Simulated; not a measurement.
# LaAg (Pm-3m): a soft mode frozen in, part 2 of 3

Which phase does LaAg (Pm-3m) fall into along its unstable mode, and how much energy does it gain?

DFT PBEsol, scalar-relativistic, plane waves, PAW; PAW set soft_1.

So far, highest frequency on the path or at a solved wavevector (cm⁻¹): step 2 (phonons on a q mesh) 107. Also lowest frequency on the path (cm⁻¹): step 2 -23.2.

## (4) The mode frozen in, largest atomic shift 0.22 Å

The atoms are moved along the unstable eigenvector, the largest shift by 0.22 Å, with the cell fixed.

Contents of input.yaml:

```yaml
crystal:
  lattice:
    - [-3.7526062995, 0.0, 0.0]
    - [0.0, -3.7526062995, -3.7526062995]
    - [0.0, -3.7526062995, 3.7526062995]
  atoms:
    - { symbol: La, position: [0.5, 0.0237723628, 0.5] }
    - { symbol: La, position: [0.5, 0.4762276372, 0.0] }
    - { symbol: Ag, position: [0.0, 0.5414547862, 0.5] }
    - { symbol: Ag, position: [0.0, -0.0414547862, 0.0] }
kpoints:
  mp_grid: { grid: [12, 8, 8] }
hamiltonian:
  xc: pbesol
  pseudopotentials: { kind: paw, paw: { folder: soft_1 }, xc_functional: pbe }
scf:
  occupations: { method: methfessel_paxton, width: 0.2 }
output:
  forces: true
  stress: true
  eigenvalues: true
```

The run is started by

```console
$ dft run input.yaml --threads 4 --pin off --max-ram 10240MiB --backend cpu --events-out ev --progress --plain --runs-dir out
```

Numbers of over 12 decimals in the logs are rounded to 6 here.

The program printed:

```text
[...]
Crystal: 4 atoms, lattice volume = 105.689 Å³
Basis set: ecut = 420 eV, 2045 PW (Γ), exchange–correlation on 54×72×72 points (8 copies of the dense FFT grid, shifted against one another)
Bands: 36, of which v1, the nominal top of the filled ones, is band 30 counted from 1 (29 counted from 0)
Symmetry: 8 space group operations
[...]
k-points: 175 of 768
[...]
k-point 0: bands = [... 26 lower, 9.0943, 10.7421, 13.3752, 13.4701, 14.2147, 14.2825, 14.3067, 14.9430, ... 8 higher]
  k-point 1: bands = [... 26 lower, 9.0553, 10.7678, 13.3375, 13.4877, 13.8511, 14.3041, 14.6120, 14.8783, ... 8 higher]
  k-point 2: bands = [... 26 lower, 8.9719, 10.7798, 13.0584, 13.5382, 13.8067, 14.3626, 14.6611, 14.7117, ... 8 higher]
  k-point 174: bands = [... 26 lower, 10.6927, 10.6927, 13.8533, 13.8533, 14.2056, 14.2056, 14.5937, 14.5937, ... 8 higher]
[key lines of the parts left out:]
SCF converged after 11 iterations
Free energy (F): -27368.457023 eV
Fermi energy:    13.343112 eV
P = ⅓ Tr σ = -0.4780 GPa (-4.780 kbar)
```

It took 15 s on 4 threads of Arm Neoverse V2, shared host; peak memory 0.84 GiB; 57 s of CPU time.

This step gave:

```
pressure                         : -0.4780 GPa
energy from the undistorted cell : -2.491 meV/atom
```

The energy, extrapolated to zero smearing, is -2.49 meV/atom against the undistorted cell.

The run ends at a pressure of -0.48 GPa, with forces up to 0.019 eV/Å.

## (5) Energy along the mode, all amplitudes (two of the runs are shown above)

An imaginary frequency means negative curvature, so the energy should fall and then rise again as anharmonic terms take over.

This step gave:

| Item | Value |
| --- | --- |
| depth at the lowest point sampled | 2.491 meV/atom |
| largest atomic shift at that point | 0.22 Å |

Table of energy from the parent by largest atomic shift:

| largest atomic shift (Å) | energy from the parent (meV/atom) |
| --- | --- |
| 0.000 | 0 |
| 0.040 | -0.123 |
| 0.080 | -0.48 |
| 0.140 | -1.35 |
| 0.220 | -2.49 |
| 0.320 | -1.01 |
| 0.450 | 14.2 |

Displacement at unit largest shift by atom:

| atom | x (Å) | y (Å) | z (Å) | size |
| --- | --- | --- | --- | --- |
| La1 | 0.000 | -0.405 | -0.405 | 0.573 |
| La2 | 0.000 | 0.405 | 0.405 | 0.573 |
| Ag3 | 0.000 | -0.707 | -0.707 | 1.000 |
| Ag4 | 0.000 | 0.707 | 0.707 | 1.000 |

The lowest of the steps tried is at 0.22 Å, 2.49 meV/atom below the parent; the bottom of the well need not coincide with a step.

## (6) Relaxing from the distorted cell

Starting from the lowest point found, all atoms and the cell are let go, so that strain and other modes of the same symmetry can join in.

Edit input.yaml of step 4 so:

```diff
@@ -21 +21,6 @@
   eigenvalues: true
+relax:
+  adjacent_minimum: "off"
+  f_tol: 0.002
+  max_steps: 120
+  cell: { stress_tol: 0.03 }
```

The program printed:

```text
[...]
Crystal: 4 atoms, lattice volume = 105.689 Å³
Basis set: ecut = 420 eV, 2045 PW (Γ), exchange–correlation on 54×72×72 points (8 copies of the dense FFT grid, shifted against one another)
Bands: 36, of which v1, the nominal top of the filled ones, is band 30 counted from 1 (29 counted from 0)
Symmetry: 8 space group operations
[...]
k-points: 175 of 768
[...]
SCF iter   1: F=—  HF=-27378.930705 eV  |F-HF|=—  |Δ(HF+E_count)|=         —  Δρ=2.52e-1  dr2=1.14e2  ethr=3.10e-3  ⟨swp⟩=4.2  Hψ=47562  notcnv=0
[...]
SCF iter  11: F=-27368.457023 eV  HF=-27368.457023 eV  |F-HF|=7.59e-9  |Δ(HF+E_count)|=  6.29e-10  S|Δr|=    0.00e0  Δρ=2.64e-6  dr2=8.48e-9  ethr=6.35e-11  ⟨swp⟩=2.9  Hψ=23933  notcnv=0
SCF 1 converged in 11 iterations: F = -27368.457023 eV  dr2 = 8.48e-9
[...]
relax step   1: F+E_penalty+E_count = -27368.45702308 eV  Δ(F+E_penalty+E_count) = +0.000e0 eV  max|allowed force component| = 1.344e-2 eV/Å  Δτ_max = 0.0000 Å  P = -0.478 GPa  Ω = 105.689 Å³  (11 SCF iters, dr2 threshold 1.00e-7 eV, accepted)
Crystal: 4 atoms, lattice volume = 104.413 Å³
Bands: 42, of which v1, the nominal top of the filled ones, is band 30 counted from 1 (29 counted from 0)
[...]
SCF iter   6: F=-27368.465766 eV  HF=-27368.465766 eV  |F-HF|=2.81e-8  |Δ(HF+E_count)|=   1.21e-7  S|Δr|=    0.00e0  Δρ=6.55e-6  dr2=7.09e-8  ethr=6.67e-10  ⟨swp⟩=8.7  Hψ=36626  notcnv=0
SCF 2 converged in 6 iterations: F = -27368.465766 eV  dr2 = 7.09e-8
relax step   2: F+E_penalty+E_count = -27368.46576577 eV  Δ(F+E_penalty+E_count) = -8.743e-3 eV  max|allowed force component| = 3.595e-2 eV/Å  Δτ_max = 0.0072 Å  P = +0.139 GPa  Ω = 104.413 Å³  energy of the carried Pulay correction = +2.107e-4 eV  (6 SCF iters, dr2 threshold 4.00e-7 eV, accepted)
Crystal: 4 atoms, lattice volume = 103.419 Å³
Basis set: ecut = 420 eV, 2007 PW (Γ), exchange–correlation on 54×72×72 points (8 copies of the dense FFT grid, shifted against one another)
[...]
SCF iter   7: F=-27368.481010 eV  HF=-27368.481010 eV  |F-HF|=3.03e-8  |Δ(HF+E_count)|=   3.05e-7  S|Δr|=    0.00e0  Δρ=7.83e-6  dr2=7.21e-8  ethr=6.67e-10  ⟨swp⟩=9.3  Hψ=40745  notcnv=0
SCF 3 converged in 7 iterations: F = -27368.481010 eV  dr2 = 7.21e-8
relax step   3: F+E_penalty+E_count = -27368.48101017 eV  Δ(F+E_penalty+E_count) = -1.524e-2 eV  max|allowed force component| = 8.660e-2 eV/Å  Δτ_max = 0.0515 Å  P = +0.205 GPa  Ω = 103.419 Å³  energy of the carried Pulay correction = +3.767e-4 eV  (7 SCF iters, dr2 threshold 4.00e-7 eV, accepted)
[...]
relax step   4: F+E_penalty+E_count = -27368.49719809 eV  Δ(F+E_penalty+E_count) = -1.619e-2 eV  max|allowed force component| = 1.122e-1 eV/Å  Δτ_max = 0.1958 Å  P = +0.332 GPa  Ω = 100.710 Å³  energy of the carried Pulay correction = +8.372e-4 eV  (8 SCF iters, dr2 threshold 4.00e-7 eV, accepted)
[...]
relax step   5: F+E_penalty+E_count = -27368.49947095 eV  Δ(F+E_penalty+E_count) = -2.273e-3 eV  max|allowed force component| = 1.105e-1 eV/Å  Δτ_max = 0.1143 Å  P = -0.024 GPa  Ω = 102.290 Å³  energy of the carried Pulay correction = +5.671e-4 eV  (7 SCF iters, dr2 threshold 4.00e-7 eV, accepted)
[...]
relax step   6: F+E_penalty+E_count = -27368.50831877 eV  Δ(F+E_penalty+E_count) = -8.848e-3 eV  max|allowed force component| = 5.417e-3 eV/Å  Δτ_max = 0.0501 Å  P = -0.065 GPa  Ω = 102.257 Å³  energy of the carried Pulay correction = +5.727e-4 eV  (7 SCF iters, dr2 threshold 4.00e-7 eV, accepted)
[...]
relax step   7: F+E_penalty+E_count = -27368.50860331 eV  Δ(F+E_penalty+E_count) = -2.845e-4 eV  max|allowed force component| = 2.385e-3 eV/Å  Δτ_max = 0.0046 Å  P = +0.021 GPa  Ω = 102.016 Å³  energy of the carried Pulay correction = +6.138e-4 eV  (6 SCF iters, dr2 threshold 4.33e-8 eV, accepted)
[...]
relax step   8: F+E_penalty+E_count = -27368.50861280 eV  Δ(F+E_penalty+E_count) = -9.490e-6 eV  max|allowed force component| = 2.385e-3 eV/Å  Δτ_max = 0.0019 Å  P = -0.011 GPa  Ω = 102.023 Å³  energy of the carried Pulay correction = +6.125e-4 eV  (6 SCF iters, dr2 threshold 6.56e-9 eV, accepted)
[...]
relax step   9: F+E_penalty+E_count = -27368.50861981 eV  Δ(F+E_penalty+E_count) = -7.010e-6 eV  max|allowed force component| = 2.490e-4 eV/Å  Δτ_max = 0.0011 Å  P = -0.000 GPa  Ω = 102.031 Å³  energy of the carried Pulay correction = +6.112e-4 eV  (7 SCF iters, dr2 threshold 3.55e-10 eV, accepted)
Basis set: ecut = 420 eV, 1995 PW (Γ), exchange–correlation on 54×80×72 points (8 copies of the dense FFT grid, shifted against one another)
[...]
SCF iter   6: F=-27368.508146 eV  HF=-27368.508146 eV  |F-HF|=7.28e-12  |Δ(HF+E_count)|=    0.00e0  S|Δr|=    0.00e0  Δρ=6.79e-8  dr2=7.62e-12  ethr=1.00e-12  ⟨swp⟩=6.0  Hψ=30787  notcnv=0
SCF 10 converged in 6 iterations: F = -27368.508146 eV  dr2 = 7.62e-12
relax step  10: F+E_penalty+E_count = -27368.50814555 eV  Δ(F+E_penalty+E_count) = +4.743e-4 eV  max|allowed force component| = 1.696e-4 eV/Å  Δτ_max = 0.0000 Å  P = -0.002 GPa  Ω = 102.031 Å³  stress off target by 1.06e-2 GPa  SCF on the basis re-selected at this cell (its energy is not comparable with the rows above)  (6 SCF iters)
basis re-selected at this cell: Δ(F+E_penalty+E_count) = +4.743e-4 eV, ΔP = -0.002 GPa vs the last step (what re-selecting the basis moved, of the pressure what is left beyond the Pulay correction that the steps carried, after the strain that the cell walked since its last selection, with what the two solves' SCF thresholds leave and, on support functions, any second-order correction that the steps lacked; it is no measure of the basis error at this ecutwfc). The dense FFT grid was sized anew with the basis: this SCF ran on 27×40×36 points, the steps before it on 27×36×36, so part of this shift can come from that change (see relax.cell in the input reference). [rest of the remark cut]
SCF converged after 6 iterations
[...]
Free energy (F): -27368.508146 eV
[...]
Internal energy: -27368.509999 eV  (E = F + TS)
E sigma→0 (E₀):  -27368.508609 eV
Entropy (-TS):   0.001854 eV (0.463 meV/atom)
Fermi energy:    13.832982 eV
[...]
--- Forces (eV/Å), atoms counted from 1 ---
  atom   1  La     0.00000000     0.00016958     0.00016958
  atom   2  La     0.00000000    -0.00016958    -0.00016958
  atom   3  Ag     0.00000000     0.00007728     0.00007728
  atom   4  Ag     0.00000000    -0.00007728    -0.00007728
  max |Σ_I F_I| component: 0.00e0 eV/Å
--- Stress (GPa, compression-positive) ---
       -0.000292      -0.000000      -0.000000
        0.000000      -0.003068       0.007525
       -0.000000       0.007525      -0.003068
  P = ⅓ Tr σ = -0.0021 GPa (-0.021 kbar)
--- Band table (eV; the first three rows and the last of 175) ---
  k-point 0: bands = [... 26 lower, 9.6155, 11.3225, 13.5752, 13.7742, 14.8731, 14.9261, 15.1513, 15.4905, ... 8 higher]
  k-point 1: bands = [... 26 lower, 9.5802, 11.4078, 13.5512, 13.8365, 14.6135, 14.9182, 15.3365, 15.4938, ... 8 higher]
  k-point 2: bands = [... 26 lower, 9.5419, 11.5503, 13.3981, 13.9947, 14.5242, 14.9201, 15.3868, 15.4176, ... 8 higher]
  k-point 174: bands = [... 26 lower, 11.0717, 11.0717, 13.9776, 13.9776, 14.7027, 14.7027, 15.3682, 15.3682, ... 8 higher]
--- Relaxed structure (9 steps of the walk, 9 accepted, 1 SCFs on fresh bases) ---
  F+E_penalty+E_count = -27368.50814555 eV   max|allowed force component| = 1.696e-4 eV/Å   (the final SCF, on the basis selected at the relaxed cell)
  cell:  # Å, volume = 102.0305 Å³
    - [-3.759085, 0, 0]
    - [0, -3.885998, -3.885998]
    - [0, -3.492331, 3.492331]
  atoms:
    - { symbol: La, position: [0.5, 0.045903, 0.5] }
    - { symbol: La, position: [0.5, 0.454097, 0.0] }
    - { symbol: Ag, position: [0, 0.577734, 0.500000] }
    - { symbol: Ag, position: [0, -0.077734, 0.0] }
```

The job ended after 1.8 min (4 threads; peak memory 0.88 GiB).

Relaxation path:

| step | energy less that of the first step (eV) | largest force component (eV/Å) | pressure (GPa) | volume (Å³) |
| --- | --- | --- | --- | --- |
| 1 | 0.0000 | 0.0134 | -0.48 | 105.69 |
| 2 | -0.0087 | 0.0359 | 0.14 | 104.41 |
| 3 | -0.0240 | 0.0866 | 0.20 | 103.42 |
| 4 | -0.0402 | 0.1123 | 0.33 | 100.71 |
| 5 | -0.0424 | 0.1105 | -0.02 | 102.29 |
| 6 | -0.0513 | 0.0054 | -0.07 | 102.26 |
| 7 | -0.0516 | 0.0024 | 0.02 | 102.02 |
| 8 | -0.0516 | 0.0024 | -0.01 | 102.02 |
| 9 | -0.0516 | 0.0002 | 0.00 | 102.03 |
| 10* | -0.0511 | 0.0002 | 0.00 | 102.03 |

Relaxation steps marked * repeat the geometry before them on a plane-wave basis chosen anew for their cell, so energy and pressure can jump there.

The run keeps the 8 symmetry operations that it works with, so distortions that break them were not tested.

| cell as run | before | after | change |
| --- | --- | --- | --- |
| a (Å) | 3.753 | 3.759 | +0.2 % |
| b (Å) | 5.307 | 5.496 | +3.6 % |
| c (Å) | 5.307 | 4.939 | -6.9 % |
| volume (Å³/atom) | 26.42 | 25.51 | -3.5 % |

The atoms that moved most (Å, as changes of fractional coordinates times the final cell):

| atom | dx | dy | dz | length |
| --- | --- | --- | --- | --- |
| Ag4 | 0.000 | 0.141 | 0.141 | 0.199 |
| Ag3 | 0.000 | -0.141 | -0.141 | 0.199 |
| La1 | 0.000 | -0.086 | -0.086 | 0.122 |
| La2 | 0.000 | 0.086 | 0.086 | 0.122 |

The relaxed structure:

```xyz
4
Lattice="-3.7591 0.0000 0.0000 0.0000 -3.8860 -3.8860 0.0000 -3.4923 3.4923" Properties=species:S:1:pos:R:3 pbc="T T T"
La   -1.8795   -1.9245    1.5678
La   -1.8795   -1.7646   -1.7646
Ag    0.0000   -3.9912   -0.4989
Ag    0.0000    0.3021    0.3021
```

This step gave:

| Quantity | Value |
| --- | --- |
| pressure | -0.002143 GPa |
| volume per atom | 25.51 Å³ |

The distorted start has space group Pmma; the relaxation ends in Pmma.

## (7) The new phase in its own primitive cell

The relaxed structure is symmetrised, reduced to its primitive cell and relaxed tightly, as its phonons need.

input.yaml, the sections that differ from step 6:

```yaml
crystal:
  lattice:
    - [4.9389018181, 0.0, 0.0]
    - [0.0, 3.7590853526, 0.0]
    - [0.0, 0.0, 5.4956306378]
  atoms:
    - { symbol: La, position: [0.25, 0.5, 0.7959030191] }
    - { symbol: La, position: [0.75, 0.5, 0.2040969809] }
    - { symbol: Ag, position: [0.25, 0.0, 0.3277335081] }
    - { symbol: Ag, position: [0.75, 0.0, 0.6722664919] }
kpoints:
  mp_grid: { grid: [8, 12, 8] }
relax:
  adjacent_minimum: "off"
  f_tol: 0.001
  max_steps: 60
  cell: { stress_tol: 0.01 }
# hamiltonian, scf, output: as in step 6
```

The program printed:

```text
[...]
Crystal: 4 atoms, lattice volume = 102.031 Å³
Basis set: ecut = 420 eV, 1995 PW (Γ), exchange–correlation on 72×54×80 points (8 copies of the dense FFT grid, shifted against one another)
Bands: 36, of which v1, the nominal top of the filled ones, is band 30 counted from 1 (29 counted from 0)
Symmetry: 8 space group operations
[...]
k-points: 175 of 768
[...]
--- Relaxed structure (2 steps of the walk, 2 accepted, 1 SCFs on fresh bases) ---
[...]
cell:  # Å, volume = 102.0249 Å³
    - [4.938246, 0, 0]
    - [0, 3.759145, 0]
    - [0, 0, 5.495972]
  atoms:
    - { symbol: La, position: [0.25, 0.5, 0.795886] }
    - { symbol: La, position: [0.75, 0.5, 0.204114] }
    - { symbol: Ag, position: [0.25, 0, 0.327723] }
    - { symbol: Ag, position: [0.75, 0, 0.672277] }
[key lines of the parts left out:]
SCF converged after 6 iterations
Free energy (F): -27368.508147 eV
Fermi energy:    13.833898 eV
P = ⅓ Tr σ = 0.0023 GPa (0.023 kbar)
```

Elapsed: 29 s, on 4 threads; peak memory 0.77 GiB; 1.9 min of CPU time.

Little changed from the start: no atom moved by 0.005 Å and no cell edge by 0.1 %.

This step gave:

```yaml
pressure: 0.002257 GPa
```

The largest force component left is 0.39 meV/Å and the pressure is 0.002 GPa, within the tolerances set. The cell now holds 25.51 Å³/atom.

(Part 2 of 3 ends here.)

[Logs are printed without paths, hosts, clocks, repeated set-up lines and the standing remarks that a program may print on its own settings, such as how far it seeks lower states.]

[Hosts, paths, dates, database ids (printed as entryN), source tags and the programs' standing remarks are cut or masked in the printed files.]
